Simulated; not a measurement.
# MnAs (P6_3/mmc): the Drude term of Re ε in the infrared

Re ε of MnAs (P6_3/mmc) along x at low photon energies is read from one computed spectrum; the carriers' damping was typed as γ = 0.03 eV. x, y and z are the Cartesian axes of the input cell.

Cell: a, b, c = 3.710, 3.710, 5.691 Å (primitive vectors), 4 atoms.

Method: PBE, independent particles, k-mesh 12×12×6 with interpolation inside its cells, Gaussian parameter 0.1 eV.

Launch of the response step: `dft run input.yaml --threads 4 --pin off --max-ram 8192MiB --backend cpu --events-out ev --progress --plain --runs-dir out`. The run took 16.4 min, on 4 threads of Intel(R) Xeon(R) Processor @ 2.50GHz (Skylake/Cascade Lake) (shared host).

```
photon energy E (eV)  wavelength (µm)    Re ε
                0.25             4.96  -298.7
                0.30             4.13  -195.4
                0.35             3.54  -133.2
                0.40             3.10   -93.4
                0.50             2.48   -49.1
                0.60             2.07       ?
                0.70             1.77   -19.9
```

A Drude term over a constant background gives Re ε = ε_b − ωp²/(E² + γ²), linear in 1/(E² + γ²).

Working, on the rows shown:

| x = 1/(E² + γ²) (eV⁻²) | y = Re ε |
| --- | --- |
| 15.7729 | -298.7 |
| 11.0011 | -195.4 |
| 8.10373 | -133.2 |
| 6.21504 | -93.4 |
| 3.98565 | -49.1 |
| 2.03707 | -19.9 |

Means: x̄ = 7.8526, ȳ = -131.62. Σ(x − x̄)(y − ȳ) = -2556, Σ(x − x̄)² = 124.2. Slope = -2556 / 124.2 = -20.59; intercept = ȳ − slope · x̄ = 30.032. The line misses the rows shown by at most 8.

Question: What does the fit predict for the withheld row, and how well does it do?

Answer: At x = 2.7709 the line gives y = -27.007. The run gave -28.7, so the interpolation is off by 1.7, 0.6 % of the range in the table.

Refitted with all rows, the slope is -20.54 and the intercept 29.431. These give ωp = √(−slope) = 4.53 eV, against 4.74 eV from the program's Fermi-surface sum, and an intercept of 29.4. Taking the program's Drude term off the rows leaves 56 at the lowest energy and 26 at the highest, so the background isn't constant: interband transitions lie in or near the window, and neither fitted number can be trusted. The cell comes from an older database entry, whose edges can be off by a per cent or so. The values come from a sum over the points of one k-mesh and carry its error, which is largest for Fermi-surface quantities. Spin-orbit coupling is left out.

[Logs are printed without paths, hosts, clocks, repeated set-up lines and the standing remarks that a program may print on its own settings, such as how far it seeks lower states.]
